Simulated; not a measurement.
## The vacancy V_Ce in CeO2 (Fm-3m) at charge 0

Wanted: the geometry of V_Ce at charge 0 in CeO2 (Fm-3m), and the states that it brings. We take a cell of 81 host atoms with 1 Ce taken out.

Method: plane-wave PAW DFT, PBEsol+U (5 eV); relaxation and single points of a defect supercell.

In doubt: a part-filled 4f shell, where there is one, can sit in one of many states, so energies may not be the lowest and differences between runs may mislead; derivatives with an open 4f shell can jump between states, which bears on forces and vibrations.

### 1. Starting point

The cell holds 80 atoms: 26 Ce and 54 O. Cell: a = 11.485 Å, b = 11.485 Å, c = 11.485 Å, α = 60.0°, β = 60.0°, γ = 60.0°. It derives from CeO2 (space group Fm-3m). Nearest the centre at fractional (0.667, 0.333, 0.667): O60 at 2.34 Å, O33 at 2.34 Å, O36 at 2.34 Å, O44 at 2.34 Å, O68 at 2.34 Å, O42 at 2.34 Å, O70 at 2.34 Å, O62 at 2.34 Å.

Coordinates:

```xyz
80
Lattice="0.0000 8.1214 8.1214 8.1214 0.0000 8.1214 8.1214 8.1214 0.0000" Properties=species:S:1:pos:R:3 pbc="T T T"
Ce    0.0000    0.0000    0.0000
O     1.3536    1.3536    1.3536
O     4.0607    4.0607    4.0607
Ce    2.7071    2.7071    0.0000
O     4.0607    4.0607    1.3536
O     6.7678    6.7678    4.0607
Ce    5.4143    5.4143    0.0000
O     6.7678    6.7678    1.3536
O     9.4750    9.4750    4.0607
Ce    2.7071    0.0000    2.7071
O     4.0607    1.3536    4.0607
O     6.7678    4.0607    6.7678
Ce    5.4143    2.7071    2.7071
O     6.7678    4.0607    4.0607
O     9.4750    6.7678    6.7678
Ce    8.1214    5.4143    2.7071
O     9.4750    6.7678    4.0607
O    12.1821    9.4750    6.7678
Ce    5.4143    0.0000    5.4143
O     6.7678    1.3536    6.7678
O     9.4750    4.0607    9.4750
Ce    8.1214    2.7071    5.4143
O     9.4750    4.0607    6.7678
O    12.1821    6.7678    9.4750
Ce   10.8286    5.4143    5.4143
O    12.1821    6.7678    6.7678
O    14.8893    9.4750    9.4750
Ce    0.0000    2.7071    2.7071
O     1.3536    4.0607    4.0607
O     4.0607    6.7678    6.7678
Ce    2.7071    5.4143    2.7071
O     4.0607    6.7678    4.0607
O     6.7678    9.4750    6.7678
Ce    5.4143    8.1214    2.7071
O     6.7678    9.4750    4.0607
O     9.4750   12.1821    6.7678
Ce    2.7071    2.7071    5.4143
O     4.0607    4.0607    6.7678
O     6.7678    6.7678    9.4750
Ce    5.4143    5.4143    5.4143
O     6.7678    6.7678    6.7678
O     9.4750    9.4750    9.4750
Ce    8.1214    8.1214    5.4143
O     9.4750    9.4750    6.7678
O    12.1821   12.1821    9.4750
Ce    5.4143    2.7071    8.1214
O     6.7678    4.0607    9.4750
O     9.4750    6.7678   12.1821
Ce    8.1214    5.4143    8.1214
O     9.4750    6.7678    9.4750
O    12.1821    9.4750   12.1821
Ce   10.8286    8.1214    8.1214
O    12.1821    9.4750    9.4750
O    14.8893   12.1821   12.1821
Ce    0.0000    5.4143    5.4143
O     1.3536    6.7678    6.7678
O     4.0607    9.4750    9.4750
Ce    2.7071    8.1214    5.4143
O     4.0607    9.4750    6.7678
O     6.7678   12.1821    9.4750
Ce    5.4143   10.8286    5.4143
O     6.7678   12.1821    6.7678
O     9.4750   14.8893    9.4750
Ce    2.7071    5.4143    8.1214
O     4.0607    6.7678    9.4750
O     6.7678    9.4750   12.1821
Ce    5.4143    8.1214    8.1214
O     6.7678    9.4750    9.4750
O     9.4750   12.1821   12.1821
O     9.4750   12.1821    9.4750
O    12.1821   14.8893   12.1821
Ce    5.4143    5.4143   10.8286
O     6.7678    6.7678   12.1821
O     9.4750    9.4750   14.8893
Ce    8.1214    8.1214   10.8286
O     9.4750    9.4750   12.1821
O    12.1821   12.1821   14.8893
Ce   10.8286   10.8286   10.8286
O    12.1821   12.1821   12.1821
O    14.8893   14.8893   14.8893
```

Known beforehand: the electronic dielectric constant, 6.59, and the static one, 24.95, computed on the host (DFPT, PBEsol+U).

The cell's shortest repeat is 11.5 Å.

Spin is on, and the cell's moment is fixed at 4 μB.

### 2. Relaxation, PBEsol+U (5 eV)

Each atom starts 0.05 Å or so off its site in a random direction: a symmetric start keeps its symmetry, and would miss off-centre moves and Jahn–Teller distortions. Forces are taken at the zone centre alone. The moment is locked at 4 μB to get this spin state; other moments, where tried, are runs of their own.

q0_M4.relax/input.yaml reads:

```yaml
crystal:
  lattice:
    - [0.0, 2.70713888, 2.70713888]
    - [2.70713888, 0.0, 2.70713888]
    - [2.70713888, 2.70713888, 0.0]
  atoms:
    - { symbol: Ce, position: [0.0, 0.0, 0.0] }
    - { symbol: O, position: [0.25, 0.25, 0.25] }
    - { symbol: O, position: [0.75, 0.75, 0.75] }
  supercell: [3, 3, 3]
  defects: [{ vacancy: 69 }]
basis:
  ecutwfc: 420
  xc_grid: 2
hamiltonian:
  xc: pbesol
  hubbard:
    sites: [{ species: Ce, l: f, u_eff: 5.0 }]
    projectors: ortho-atomic
  pseudopotentials: { kind: paw, paw: { folder: soft_1 }, xc_functional: pbe }
kpoints:
  mp_grid: { grid: [1, 1, 1] }
magnetization:
  spin_polarized: true
  initial_magnetization: 4
  spin_locking: { lock_magnetization: hard }
scf:
  occupations: { method: fixed }
  max_iter: 80
output:
  forces: true
  charged_corrections:
    epsilon: 6.59
    static_epsilon: 24.95
    defect_position: [0.666667, 0.333333, 0.666667]
relax:
  f_tol: 0.02
  max_steps: 60
  random_displacement: { amplitude: 0.05, seed: 284 }
checkpoint:
  write: "../q0_M4.relax.run"
  compress: false
  write_wavefunctions: true
  write_every: 100000
```

Launch:

```bash
$ dft run input.yaml --threads 4 --pin off --max-ram 17899MiB --backend cpu --events-out ev --progress --plain --runs-dir out
```

Numbers of over 12 decimals in the logs are rounded to 6 here.

Output:

```text
[... repeated set-up lines and file paths are left out, and long positions are rounded to six places ...]
Engine: dft, aarch64-unknown-linux-gnu
Pseudopotentials: kind: paw
Pseudopotential: Ce, paw, valence charge 12, recommended cutoff 420 eV (normal), soft_1/Ce.paw
Pseudopotential: O, paw, valence charge 6, recommended cutoff 420 eV (normal), soft_1/O.paw
Functional definition: PBEsol
  exchange = pbesol_x
  correlation = pbesol_c
Crystal: 80 atoms, lattice volume = 1071.335 Å³
Basis set: ecut = 420 eV, 20875 PW (Γ), exchange–correlation on 160×160×160 points (8 copies of the dense FFT grid, shifted against one another)
Bands: 400, of which v1, the nominal top of the filled ones, is band 318 counted from 1 (317 counted from 0)
Symmetry: 1 space group operations
k-points: 1
Non-local potential: Ce, projectors of the file, l = 0: 3, l = 1: 2, l = 2: 2, l = 3: 3
Non-local potential: O, projectors of the file, l = 0: 2, l = 1: 2, l = 2: 1
PAW form: soft (Blöchl's): semilocal exchange-correlation on the pseudo side does not see the compensation charge
PAW frozen core: Ce, regenerated for the run's functional, and the local potential with it (the file was generated under x = pbe(κ = 0.804, μ = 0.219515), c = pbe(β = 0.066725))
PAW frozen core: O, regenerated for the run's functional, and the local potential with it (the file was generated under x = pbe(κ = 0.804, μ = 0.219515), c = pbe(β = 0.066725))
PAW one-centre angular grid: Ce, 590 points (default); XC on 64 Gauss nodes
PAW one-centre angular grid: O, 110 points (default); XC on 64 Gauss nodes
Initial density: superposition of atomic densities (chi_scale 0.1, normalization cell, long waves kept (reshape's long-wave potential 0.38 eV rms))
Starting moments: Σ|m| = 4 μB on 80 of 80 sites
Initial wavefunctions: pseudopotential atomic-orbital guess
Functional: x = pbesol(κ = 0.804, μ = 0.123457), c = pbesol(β = 0.046)
SCF iter   1: F=—  HF=-198987.587765 eV  |F-HF|=—  |Δ(HF+E_count)|=         —  Δρ=4.98e-2 (↑3.82e-2 ↓4.98e-2)  dr2=8.65e1  dr2_m=1.30e0  M=4.000 μB ∫|m|=4.178 μB  β_m=0.30  ethr=3.10e-3  ⟨swp⟩=3.5  Hψ=2847  notcnv=0  defer=74
preconditioner: auto → Resta (q_TF=auto, 2.501 Å⁻¹)  ε∞=6.5  [insulator: Δε(μ)=0.407 eV  Ē_g=11.709 eV  n_scr=282 (ndim 8)  ℏωp=27.4 eV  f_vac=0.002  ε∞_Penn≈6.5]
spin=Collinear: Resta preconditioning applied to the charge; magnetization (m = ρ↑ − ρ↓) channel mixes plain (no charge-response kernel on spin).
SCF iter   2: F=—  HF=-198974.463415 eV  |F-HF|=—  |Δ(HF+E_count)|=    1.31e1  Δρ=2.79e-2 (↑2.50e-2 ↓2.79e-2)  dr2=2.33e1  dr2_m=8.71e-1  M=4.000 μB ∫|m|=4.244 μB  β_m=0.42  ethr=3.10e-3  ⟨swp⟩=4.5  Hψ=1810  notcnv=0  defer=114
SCF iter   3: F=—  HF=-198971.758938 eV  |F-HF|=—  |Δ(HF+E_count)|=    2.70e0  Δρ=2.06e-2 (↑1.21e-2 ↓2.06e-2)  dr2=1.51e1  dr2_m=5.71e-1  M=4.000 μB ∫|m|=4.457 μB  β_m=0.44  ethr=3.10e-3  ⟨swp⟩=5.0  Hψ=1393  notcnv=0  defer=142
SCF iter   4: F=—  HF=-198970.928480 eV  |F-HF|=—  |Δ(HF+E_count)|=   8.30e-1  Δρ=1.44e-2 (↑8.57e-3 ↓1.44e-2)  dr2=7.00e0  dr2_m=3.05e-1  M=4.000 μB ∫|m|=4.469 μB  β_m=0.45  ethr=2.38e-3  ⟨swp⟩=4.0  Hψ=1278  notcnv=0  defer=141
SCF iter   5: F=—  HF=-198970.422953 eV  |F-HF|=—  |Δ(HF+E_count)|=   5.06e-1  Δρ=7.07e-3 (↑5.67e-3 ↓7.07e-3)  dr2=1.97e0  dr2_m=7.22e-2  M=4.000 μB ∫|m|=4.550 μB  β_m=0.44  ethr=1.10e-3  ⟨swp⟩=3.5  Hψ=1211  notcnv=0  defer=149
SCF iter   6: F=—  HF=-198970.240560 eV  |F-HF|=—  |Δ(HF+E_count)|=   1.82e-1  Δρ=3.58e-3 (↑2.07e-3 ↓3.58e-3)  dr2=4.91e-1  dr2_m=1.58e-2  M=4.000 μB ∫|m|=4.756 μB  β_m=0.45  ethr=3.10e-4  ⟨swp⟩=6.0  Hψ=1512  notcnv=0  defer=148
SCF iter   7: F=—  HF=-198970.252160 eV  |F-HF|=—  |Δ(HF+E_count)|=   1.16e-2  Δρ=2.78e-3 (↑1.42e-3 ↓2.78e-3)  dr2=2.22e-1  dr2_m=8.85e-3  M=4.000 μB ∫|m|=4.787 μB  β_m=0.44  ethr=7.72e-5  ⟨swp⟩=4.0  Hψ=1311  notcnv=0  defer=153
SCF iter   8: F=—  HF=-198970.264557 eV  |F-HF|=—  |Δ(HF+E_count)|=   1.24e-2  Δρ=1.28e-3 (↑9.26e-4 ↓1.28e-3)  dr2=5.19e-2  dr2_m=1.89e-3  M=4.000 μB ∫|m|=4.808 μB  β_m=0.56  ethr=3.50e-5  ⟨swp⟩=4.0  Hψ=1072  notcnv=0  defer=160
SCF iter   9: F=—  HF=-198970.296709 eV  |F-HF|=—  |Δ(HF+E_count)|=   3.22e-2  Δρ=1.51e-3 (↑6.97e-4 ↓1.51e-3)  dr2=6.19e-2  dr2_m=2.77e-3  M=4.000 μB ∫|m|=4.830 μB  β_m=0.45  ethr=8.15e-6  ⟨swp⟩=4.5  Hψ=1323  notcnv=0  defer=160
SCF iter  10: F=—  HF=-198970.300513 eV  |F-HF|=—  |Δ(HF+E_count)|=   3.80e-3  Δρ=5.04e-4 (↑2.93e-4 ↓5.04e-4)  dr2=6.99e-3  dr2_m=2.86e-4  M=4.000 μB ∫|m|=4.842 μB  β_m=0.41  ethr=8.15e-6  ⟨swp⟩=4.0  Hψ=967  notcnv=0  defer=160
SCF iter  11: F=—  HF=-198970.304606 eV  |F-HF|=—  |Δ(HF+E_count)|=   4.09e-3  Δρ=1.59e-4 (↑1.50e-4 ↓1.59e-4)  dr2=9.00e-4  dr2_m=2.51e-5  M=4.000 μB ∫|m|=4.845 μB  β_m=0.50  ethr=1.10e-6  ⟨swp⟩=3.0  Hψ=1072  notcnv=0  defer=160
SCF iter  12: F=—  HF=-198970.305844 eV  |F-HF|=—  |Δ(HF+E_count)|=   1.24e-3  Δρ=1.10e-4 (↑8.20e-5 ↓1.10e-4)  dr2=4.04e-4  dr2_m=1.88e-5  M=4.000 μB ∫|m|=4.846 μB  β_m=0.67  ethr=1.41e-7  ⟨swp⟩=2.0  Hψ=1106  notcnv=0  defer=160
SCF iter  13: F=—  HF=-198970.306507 eV  |F-HF|=—  |Δ(HF+E_count)|=   6.63e-4  Δρ=2.11e-4 (↑7.69e-5 ↓2.11e-4)  dr2=1.13e-3  dr2_m=5.88e-5  M=4.000 μB ∫|m|=4.846 μB  β_m=0.51  ethr=6.35e-8  ⟨swp⟩=3.0  Hψ=1231  notcnv=0  defer=160  recentre
SCF iter  14: F=—  HF=-198970.306540 eV  |F-HF|=—  |Δ(HF+E_count)|=   3.30e-5  Δρ=6.05e-5 (↑2.52e-5 ↓6.05e-5)  dr2=1.01e-4  dr2_m=5.18e-6  M=4.000 μB ∫|m|=4.846 μB  β_m=0.47  ethr=6.35e-8  ⟨swp⟩=2.0  Hψ=1199  notcnv=0  defer=160
SCF iter  15: F=—  HF=-198970.306588 eV  |F-HF|=—  |Δ(HF+E_count)|=   4.80e-5  Δρ=2.37e-5 (↑1.59e-5 ↓2.37e-5)  dr2=2.18e-5  dr2_m=7.06e-7  M=4.000 μB ∫|m|=4.845 μB  β_m=0.57  ethr=1.58e-8  ⟨swp⟩=2.0  Hψ=1104  notcnv=0  defer=160
SCF iter  16: F=—  HF=-198970.306608 eV  |F-HF|=—  |Δ(HF+E_count)|=   1.95e-5  Δρ=2.92e-5 (↑1.43e-5 ↓2.92e-5)  dr2=2.55e-5  dr2_m=1.19e-6  M=4.000 μB ∫|m|=4.845 μB  β_m=0.51  ethr=1.57e-9  ⟨swp⟩=4.0  Hψ=2221  notcnv=0
SCF iter  17: F=-198970.306611 eV  HF=-198970.306614 eV  |F-HF|=2.92e-6  |Δ(HF+E_count)|=   6.87e-6  Δρ=1.91e-5 (↑8.23e-6 ↓1.91e-5)  dr2=9.97e-6  dr2_m=4.60e-7  M=4.000 μB ∫|m|=4.845 μB  ethr=1.57e-9  ⟨swp⟩=2.0  Hψ=2528  notcnv=0
SCF 1 converged in 17 iterations: F = -198970.306611 eV  dr2 = 9.97e-6
  greatest PAW one-centre occupation: 0.984 electrons in one spin orbital (limit 2), on the Ce atom at site 21 (counted from 0), in its partial waves of l = 0
relax step   1: F+E_penalty+E_count = -198970.30661148 eV  Δ(F+E_penalty+E_count) = +0.000e0 eV  max|allowed force component| = 1.328e0 eV/Å  Δτ_max = 0.0000 Å  (17 SCF iters, dr2 threshold 1.00e-5 eV, accepted)
[... the SCF cycles and remarks between the steps are left out from here to the last step ...]
relax step   2: F+E_penalty+E_count = -198970.90082419 eV  Δ(F+E_penalty+E_count) = -5.942e-1 eV  max|allowed force component| = 1.076e0 eV/Å  Δτ_max = 0.1967 Å  (12 SCF iters, dr2 threshold 1.00e-4 eV, accepted)
relax step   3: F+E_penalty+E_count = -198971.74839817 eV  Δ(F+E_penalty+E_count) = -8.476e-1 eV  max|allowed force component| = 1.018e-1 eV/Å  Δτ_max = 0.0755 Å  (9 SCF iters, dr2 threshold 7.23e-5 eV, accepted)
relax step   4: F+E_penalty+E_count = -198971.75782610 eV  Δ(F+E_penalty+E_count) = -9.428e-3 eV  max|allowed force component| = 2.415e-2 eV/Å  Δτ_max = 0.0180 Å  (12 SCF iters, dr2 threshold 6.47e-7 eV, accepted)
SCF iter   1: F=—  HF=-198971.756121 eV  |F-HF|=—  |Δ(HF+E_count)|=         —  Δρ=2.73e-4 (↑1.21e-4 ↓2.73e-4)  dr2=1.46e-3  dr2_m=1.45e-4  M=4.000 μB ∫|m|=4.861 μB  β_m=0.30  ethr=3.89e-6  ⟨swp⟩=4.0  Hψ=1290  notcnv=0  defer=159
SCF iter   2: F=—  HF=-198971.756006 eV  |F-HF|=—  |Δ(HF+E_count)|=   1.15e-4  Δρ=1.36e-4 (↑9.62e-5 ↓1.36e-4)  dr2=3.01e-4  dr2_m=2.78e-5  M=4.000 μB ∫|m|=4.861 μB  β_m=0.30  ethr=2.30e-7  ⟨swp⟩=2.0  Hψ=1195  notcnv=0  defer=156
SCF iter   3: F=—  HF=-198971.755986 eV  |F-HF|=—  |Δ(HF+E_count)|=   2.07e-5  Δρ=9.77e-5 (↑6.34e-5 ↓9.77e-5)  dr2=1.27e-4  dr2_m=2.23e-5  M=4.000 μB ∫|m|=4.861 μB  β_m=0.41  ethr=4.73e-8  ⟨swp⟩=2.0  Hψ=1054  notcnv=0  defer=155
SCF iter   4: F=—  HF=-198971.755999 eV  |F-HF|=—  |Δ(HF+E_count)|=   1.34e-5  Δρ=5.69e-5 (↑3.24e-5 ↓5.69e-5)  dr2=6.55e-5  dr2_m=5.75e-6  M=4.000 μB ∫|m|=4.861 μB  β_m=0.36  ethr=2.00e-8  ⟨swp⟩=2.0  Hψ=1152  notcnv=0  defer=154
SCF iter   5: F=—  HF=-198971.758051 eV  |F-HF|=—  |Δ(HF+E_count)|=   2.05e-3  Δρ=1.26e-5 (↑9.63e-6 ↓1.26e-5)  dr2=5.16e-6  dr2_m=2.76e-7  M=4.000 μB ∫|m|=4.861 μB  β_m=0.34  ethr=1.03e-8  ⟨swp⟩=2.0  Hψ=983  notcnv=0  defer=154
SCF iter   6: F=—  HF=-198971.758050 eV  |F-HF|=—  |Δ(HF+E_count)|=   2.88e-7  Δρ=5.93e-6 (↑5.30e-6 ↓5.93e-6)  dr2=1.17e-6  dr2_m=9.67e-8  M=4.000 μB ∫|m|=4.861 μB  β_m=0.53  ethr=8.11e-10  ⟨swp⟩=2.0  Hψ=1128  notcnv=0  defer=154
SCF iter   7: F=—  HF=-198971.758051 eV  |F-HF|=—  |Δ(HF+E_count)|=   1.08e-7  Δρ=4.73e-6 (↑3.18e-6 ↓4.73e-6)  dr2=6.47e-7  dr2_m=4.26e-8  M=4.000 μB ∫|m|=4.861 μB  β_m=0.52  ethr=1.84e-10  ⟨swp⟩=2.0  Hψ=1114  notcnv=0  defer=154
SCF iter   8: F=—  HF=-198971.758051 eV  |F-HF|=—  |Δ(HF+E_count)|=   3.70e-8  Δρ=2.15e-6 (↑1.38e-6 ↓2.15e-6)  dr2=1.60e-7  dr2_m=4.35e-9  M=4.000 μB ∫|m|=4.861 μB  β_m=0.51  ethr=1.02e-10  ⟨swp⟩=2.0  Hψ=1211  notcnv=0  defer=154
SCF iter   9: F=-198971.758051 eV  HF=-198971.758051 eV  |F-HF|=7.57e-9  |Δ(HF+E_count)|=   2.19e-8  Δρ=1.49e-6 (↑7.35e-7 ↓1.49e-6)  dr2=7.57e-8  dr2_m=3.70e-9  M=4.000 μB ∫|m|=4.861 μB  ethr=1.57e-11  ⟨swp⟩=4.0  Hψ=2258  notcnv=0
SCF 5 converged in 9 iterations: F = -198971.758051 eV  dr2 = 7.57e-8
relax step   5: F+E_penalty+E_count = -198971.75805066 eV  Δ(F+E_penalty+E_count) = -2.246e-4 eV  max|allowed force component| = 1.007e-2 eV/Å  Δτ_max = 0.0033 Å  (9 SCF iters, accepted)
NSCF: frozen V_eff on 1 k-points
the band table was solved once a step of the walk had ended and its energy, with any forces and stress, was formed, with the checks that follow a solve (3292 applications of the Hamiltonian). They found nothing against the state; [...]
SCF converged after 9 iterations
Stability checked in part: among states of this total moment the steps that led to this state did not find it unstable. No probe was made; neither looks for a lower state of another moment (fixed_total_moment; see scf.lower_state_search)
Magnetization: 4.0000 μB (320.0000 up, 316.0000 down)
Absolute magnetization: 4.8786 μB (∫|ρ↑−ρ↓|, with the PAW one-centre terms)
Spin contamination: 0.0355 ħ² per cell (⟨S²⟩ above its minimum at these occupations)
Per-site moments (μB) at R_I (Å): [(0.00322158, 0.964965), (0.012590, 0.965473), (0.018828, 0.965943), [... 77 left out ...]
Free energy (F): -198971.758051 eV
Harris-Foulkes:  -198971.758051 eV  (|F-HF|=7.57e-9)
Internal energy: -198971.758051 eV  (E = F + TS)
E sigma→0 (E₀):  -198971.758051 eV
Fermi energy:    10.337345 (↑ 10.218122, ↓ 10.337345) eV
--- Per-component energies (eV) ---
  E_band       = 162.858737
  E_kinetic    = 15448.574020
  E_local      = -25864.026667  (includes V_loc(G=0)·N_el)
  E_nonlocal   = 5155.538029
  E_hartree    = 9618.504538
  E_xc         = -7744.933361
  E_vxc        = -9539.513590  (∫ρ·V_xc dr)
  E_hubbard    = 45.801929  (on-site DFT+U / exact-exchange correction)
  E_vhub       = 41.760450  (the Hubbard potential's part of the band-sum identity)
  E_paw        = -150886.987594  (= ΣΔE_a)
  E_vpaw       = -4316.517232  (= ΣTr[D̂ρ^β])
  E_aug_tail   = 0.041236  (compensation charges beyond the density's cutoff)
  E_ewald      = -44752.047819
  E_core_change = 7.777637  (= ΣΔE_core)
  E_smearing   = -0.000000  (= −TS)
  E_closure    = 0.000000  (closes the sum)
  Σ components = -198971.758051   (vs F -198971.758051, Δ=0.00e0)
--- Forces (eV/Å), atoms counted from 1 ---
  atom   1  Ce    -0.00058310     0.00125037     0.00091023
  atom   2  O      0.00079712    -0.00043631     0.00085534
  [... 30 atoms left out ...]
  atom  33  O     -0.00233655    -0.00116182    -0.00151989
  [... 2 atoms left out ...]
  atom  36  O      0.00035068    -0.00157029    -0.00009189
  [... 5 atoms left out ...]
  atom  42  O     -0.00048726    -0.00133433     0.00220100
  [... 1 atom left out ...]
  atom  44  O      0.00151239    -0.00307020     0.00004748
  [... 15 atoms left out ...]
  atom  60  O     -0.00195804     0.00143290     0.00042434
  [... 1 atom left out ...]
  atom  62  O      0.00033183     0.00074562    -0.00231486
  [... 1 atom left out ...]
  atom  64  Ce     0.00406125     0.00163944    -0.00381437
  [... 3 atoms left out ...]
  atom  68  O     -0.00139674    -0.00152350     0.00076674
  [... 1 atom left out ...]
  atom  70  O      0.00135534     0.00024727     0.00076703
  [... 7 atoms left out ...]
  atom  78  Ce     0.00148794     0.00254339     0.00481110
  [... 2 atoms left out ...]
  max |Σ_I F_I| component: 3.84e-5 eV/Å
--- Band table (eV) ---
  k-point 0 ↑: bands = ["-23.0951", "-22.9679", "-22.9671", "-22.9671", [... 392 left out ...] "13.0769", "13.0790", "13.0790", "13.0791"]
  k-point 0 ↓: bands = ["-23.0963", "-22.9698", "-22.9663", "-22.9663", [... 392 left out ...] "13.0595", "13.0729", "13.0729", "13.0736"]
Occupation matrices written to <dir>
--- The result so far, ahead of a search for a lower minimum behind the relaxation; the run's own can be another ---
--- Relaxed structure (5 steps of the walk, 5 accepted, 0 SCFs on fresh bases) ---
  F+E_penalty+E_count = -198971.75805066 eV   max|allowed force component| = 1.007e-2 eV/Å
  atoms:
    - { symbol: Ce, position: [-0.000186, 0.000178, 0.000441] }
    - { symbol: O, position: [0.083150, 0.083086, 0.083780] }
    [... 30 atoms left out ...]
    - { symbol: O, position: [0.579405, 0.246869, 0.580054] }
    [... 2 atoms left out ...]
    - { symbol: O, position: [0.579414, 0.246818, 0.927565] }
    [... 5 atoms left out ...]
    - { symbol: O, position: [0.579381, 0.594325, 0.580064] }
    [... 1 atom left out ...]
    - { symbol: O, position: [0.405662, 0.420560, 0.753806] }
    [... 15 atoms left out ...]
    - { symbol: O, position: [0.926837, 0.246884, 0.580045] }
    [... 1 atom left out ...]
    - { symbol: O, position: [0.753170, 0.073116, 0.753741] }
    [... 1 atom left out ...]
    - { symbol: Ce, position: [0.666307, 0.333727, -0.000820] }
    [... 3 atoms left out ...]
    - { symbol: O, position: [0.753171, 0.420570, 0.406298] }
    [... 1 atom left out ...]
    - { symbol: O, position: [0.753162, 0.420577, 0.753779] }
    [... 7 atoms left out ...]
    - { symbol: Ce, position: [0.666252, 0.666018, 0.666901] }
    [... 82 atoms left out ...]
```

Elapsed: 4.1 min, on 4 threads of Arm Neoverse V2, shared host; peak memory 2.8 GiB; 16 min of CPU time.

Step by step:

| step | energy less that of the first step (eV) | largest force component (eV/Å) |
| --- | --- | --- |
| 1 | 0.0000 | 1.3278 |
| 2 | -0.5942 | 1.0758 |
| 3 | -1.4418 | 0.1018 |
| 4 | -1.4512 | 0.0242 |
| 5 | -1.4514 | 0.0101 |

The atoms that moved most (Å, from the sites as typed, ahead of the random displacement, the mean shift of all atoms taken out):

| atom | dx | dy | dz | length |
| --- | --- | --- | --- | --- |
| O36 | 0.058 | 0.058 | -0.058 | 0.100 |
| O70 | 0.057 | 0.058 | 0.057 | 0.100 |
| O44 | 0.058 | -0.057 | -0.058 | 0.100 |
| O42 | 0.058 | -0.057 | 0.057 | 0.099 |
| O68 | -0.058 | -0.057 | 0.058 | 0.099 |
| O62 | -0.058 | 0.057 | -0.057 | 0.099 |
| O33 | -0.057 | -0.057 | -0.057 | 0.099 |
| O60 | -0.057 | 0.057 | 0.057 | 0.099 |

The largest force component ends at 0.0101 eV/Å, within the tolerance of 0.02 eV/Å. The energy fell by 1.45 eV, counted from the randomly displaced start.

The atoms nearest to the centre after the run:

| atom | distance (Å) |
| --- | --- |
| O60 | 2.440 |
| O62 | 2.440 |
| O33 | 2.441 |
| O68 | 2.442 |
| O70 | 2.446 |
| O36 | 2.447 |
| O42 | 2.448 |
| O44 | 2.448 |

(Part 1 of 2 ends here.)

[Logs are printed without paths, hosts, clocks, repeated set-up lines and the standing remarks that a program may print on its own settings, such as how far it seeks lower states.]

[Hosts, paths, dates, database ids (printed as entryN), source tags and the programs' standing remarks are cut or masked in the printed files.]

[A defect's name tells the site on which it was built; relaxed atoms can leave that site.]

[For some hosts the program warned that the k-mesh of the response run may be too coarse for force constants and the static dielectric constant; such warnings are not shown here.]
